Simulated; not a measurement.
# Phonons of TiS2 (P-3m1) against volume, part 3 of 3

Aim: how do the optical modes of TiS2 (P-3m1) move with volume?

DFT PBE+D3(BJ), scalar-relativistic, plane waves, PAW; PAW set soft_1.

So far, highest optical mode at the zone centre (no LO-TO term) (cm⁻¹): step 4 (modes at rest) 380; step 6 (volume ratio 1.06) 364.

The database entry behind the starting cell is an old determination (1949), so it need not match the best structure at ambient conditions.

**8. Zone-centre modes of the member: 0.9 times the volume at rest**

The zone-centre modes follow for 0.9 times the volume at rest.

Input file input.yaml:

```yaml
crystal:
  lattice:
    - [3.2739968205, 0.0, 0.0]
    - [-1.6369984103, 2.8353644185, 0.0]
    - [0.0, 0.0, 5.2371519166]
  atoms:
    - { symbol: S, position: [0.3333333333, 0.6666666667, 0.2752134604] }
    - { symbol: S, position: [0.6666666667, 0.3333333333, 0.7247865396] }
    - { symbol: Ti, position: [0.0, 0.0, 0.0] }
kpoints:
  mp_grid: { grid: [15, 15, 8] }
hamiltonian:
  xc: pbe
  dispersion: d3bj
  pseudopotentials: { kind: paw, paw: { folder: soft_1 } }
scf:
  occupations: { method: methfessel_paxton, width: 0.2 }
output:
  eigenvalues: true
phonons:
  method: dfpt
```

Launch:

```
dft run input.yaml --threads 4 --pin off --max-ram 10240MiB --backend cpu --events-out ev --progress --plain --runs-dir out
```

Numbers of over 12 decimals in the logs are rounded to 6 here.

What it wrote:

```text
[...]
Crystal: 3 atoms, lattice volume = 48.616 Å³
Basis set: ecut = 420 eV, 965 PW (Γ), exchange–correlation on 48×48×72 points (8 copies of the dense FFT grid, shifted against one another)
Bands: 16, of which v1, the nominal top of the filled ones, is band 12 counted from 1 (11 counted from 0)
Symmetry: 12 space group operations
k-points: 488 of 1800 (irreducible under 2 space group operations, time reversal used)
[...]
k-point 2: bands = [... 8 lower, 7.5217, 9.1194, 10.3292, 10.3292, 10.8877, 10.8877, 11.8610, 14.0601]
  k-point 487: bands = [... 8 lower, 6.4822, 7.0052, 7.4949, 8.3252, 11.3755, 12.1123, 12.4703, 13.5265]
[...]
ASR residual: 6.513e-6 → 0.000e0 eV/Å²; symmetrization residual: 5.888e-6 eV/Å²
[...]
ASR residual per site (eV/Å²): 6.06e-6 6.06e-6 6.51e-6
  Γ frequencies (cm⁻¹): 0.00 0.00 0.00 214.79 214.79 256.15 256.15 371.82 420.52
[...]
[key lines of the parts left out:]
SCF converged after 12 iterations
Free energy (F): -4308.748739 eV
Fermi energy:    10.234116 eV
```

The job ended after 54 s (4 threads of Intel Xeon at 2.70GHz, shared host; peak memory 1.4 GiB; 3.1 min of CPU time).

Numbers from this step:

```yaml
sum_rule_residual_before_enforcement: 6.51e-6 eV/Å²
highest_optical_mode_at_the_zone_centre_no_lo_to_term: 420.5 cm⁻¹
lowest_optical_zone_centre_mode: 214.8 cm⁻¹
```

Patterns of degenerate modes are one choice out of their space. Modes at Γ, with each element's share of the kinetic energy:

```
mode  frequency (cm⁻¹)  symmetry  S %  Ti %
   1               0.0  acoustic   57    43
   2               0.0  acoustic   57    43
   3               0.0  acoustic   57    43
   4             214.8        Eu   43    57
   5             214.8        Eu   43    57
   6             256.1        Eg  100     0
   7             256.1        Eg  100     0
   8             371.8       A1g  100     0
   9             420.5       A2u   43    57
```

Displacements in mode 4 (214.8 cm⁻¹), the largest set to 1:
```
S1   0.02 -0.75  0.00
S2   0.02 -0.75  0.00
Ti3 -0.03  1.00  0.00
```

Displacements in mode 6 (256.1 cm⁻¹), the largest set to 1:
```
S1   0.05 -1.00  0.00
S2  -0.05  1.00  0.00
Ti3  0.00  0.00  0.00
```

The lowest optical mode is real, 215 cm⁻¹, and the highest lies at 420.5 cm⁻¹.

Between step 4 and this run (volume ratio 0.9) the value for the highest optical mode at the zone centre (no LO-TO term) moves from 380 cm⁻¹ to 421 cm⁻¹ (+11 %).

**9. The series together**

The members are set side by side, also those not shown above.

Each row is one cell with its response, relaxed at fixed volume as far as symmetry leaves anything free; energies are extrapolated to zero smearing, and E0 is that at rest; shape and atoms are relaxed in each cell where symmetry leaves them free; all runs use 15×15×8 k points and Methfessel-Paxton smearing of 0.2 eV. State of the crystal along the series:

```
volume ratio  V (Å³/atom)  pressure (GPa)  E - E0 (meV/atom)  first cell vector (Å)  third cell vector (Å)
         0.9         16.2           6.381              31.34                  3.274                  5.237
        0.92        16.57           4.692              18.89                  3.295                  5.287
        0.94        16.93           3.226              9.983                  3.314                  5.339
        0.96        17.29           1.964               4.15                  3.331                  5.396
        0.98        17.65          0.8904             0.9636                  3.347                  5.457
        0.99        17.83          0.4203             0.2296                  3.354                  5.489
           1        18.01        0.001986                  0                  3.361                  5.523
        1.02        18.37         -0.7047             0.8318                  3.372                  5.596
        1.04        18.73          -1.245              3.043                  3.381                  5.674
        1.06        19.09          -1.662              6.294                  3.389                  5.758
```

Each mode is tracked from rest by its pattern, and modes that stay within 0.3 cm⁻¹ of each other stand once; shape and atoms are relaxed in each cell where symmetry leaves them free; all runs use 15×15×8 k points and Methfessel-Paxton smearing of 0.2 eV. Optical modes along the series:

```
V (Å³/atom)  mode 4 Eu (cm⁻¹)  mode 6 Eg (cm⁻¹)  mode 8 A1g (cm⁻¹)  mode 9 A2u (cm⁻¹)
       16.2             214.8             256.1              371.8              420.5
      16.57               205             253.2              364.7                411
      16.93             195.5             250.4              358.2              402.2
      17.29             186.2             247.8              352.3              394.3
      17.65               177             245.3              346.9              387.1
      17.83             172.4             244.1              344.3              383.7
      18.01               168             243.1              341.9              380.4
      18.37             159.5             241.1              337.4              374.1
      18.73             152.2             239.6              333.6              368.6
      19.09             146.2             238.3              330.6              364.4
```

From cubic fits (parabolas where under five rows exist) of ln ω and P against ln V through the rows within about 4 % of rest: γ = −d ln ω / d ln V and dω/dP = γ ω / B. Slopes at rest:

```
      mode  fitted frequency at rest (cm⁻¹)  Grüneisen parameter γ  dω/dP (cm⁻¹/GPa)
 mode 4 Eu                              168                   2.62             11.09
 mode 6 Eg                              243                   0.43              2.61
mode 8 A1g                            341.9                    0.7              6.05
mode 9 A2u                            380.4                   0.86              8.18
```

**10. Outcome**

```
members                                                          : 10
highest optical mode at the zone centre (no LO-TO term), at rest : 380.4 cm⁻¹
bulk modulus at rest                                             : 39.8 GPa
mode 4 Eu, γ                                                     : 2.62
mode 6 Eg, γ                                                     : 0.43
mode 8 A1g, γ                                                    : 0.70
mode 9 A2u, γ                                                    : 0.86
```

What this shows: The series spans -1.7 to 6.4 GPa, and the slope at rest gives a bulk modulus of 40 GPa. Among the modes in the table of slopes γ runs from 0.43 (mode 6 Eg) to 2.62 (mode 4 Eu). One k mesh and one cutoff serve the ground states and modes of all volumes. These are harmonic frequencies at zero temperature: anharmonic shifts, linewidths and thermal expansion are left out. With no gap, or one that is small against the smearing, the frequencies hang on the k mesh and the smearing, most of all near Kohn anomalies. A semilocal functional can close a gap that the real compound would have, so the metallic treatment may be an artefact of the level. In the phonons the program holds the C6 weights of the dispersion term fixed, leaving out their change with coordination. Only the zone centre was solved, so an instability at another wavevector cannot show here.

Calculation against experiment:

```
              quantity  measured  PBE+D3(BJ), PAW; PAW set soft_1
lattice constant a (Å)     3.407                   3.361 (-1.4 %)
lattice constant c (Å)     5.695                   5.523 (-3.0 %)
```

Measured values from arxiv:2210.12799 (2022).

Verdict: The lattice constant a is off by -1.4 %: fair agreement. The lattice constant c is off by -3.0 %: a clear miss. The grades are ours: good and fair within 0.7 and 1.5 % for the lattice constant a and 0.8 and 2 % for the lattice constant c. Zero-point motion and thermal expansion are not in the computed lattice constants.

[Logs are printed without paths, hosts, clocks, repeated set-up lines and the standing remarks that a program may print on its own settings, such as how far it seeks lower states.]

[Hosts, paths, dates, database ids (printed as entryN), source tags and the programs' standing remarks are cut or masked in the printed files.]
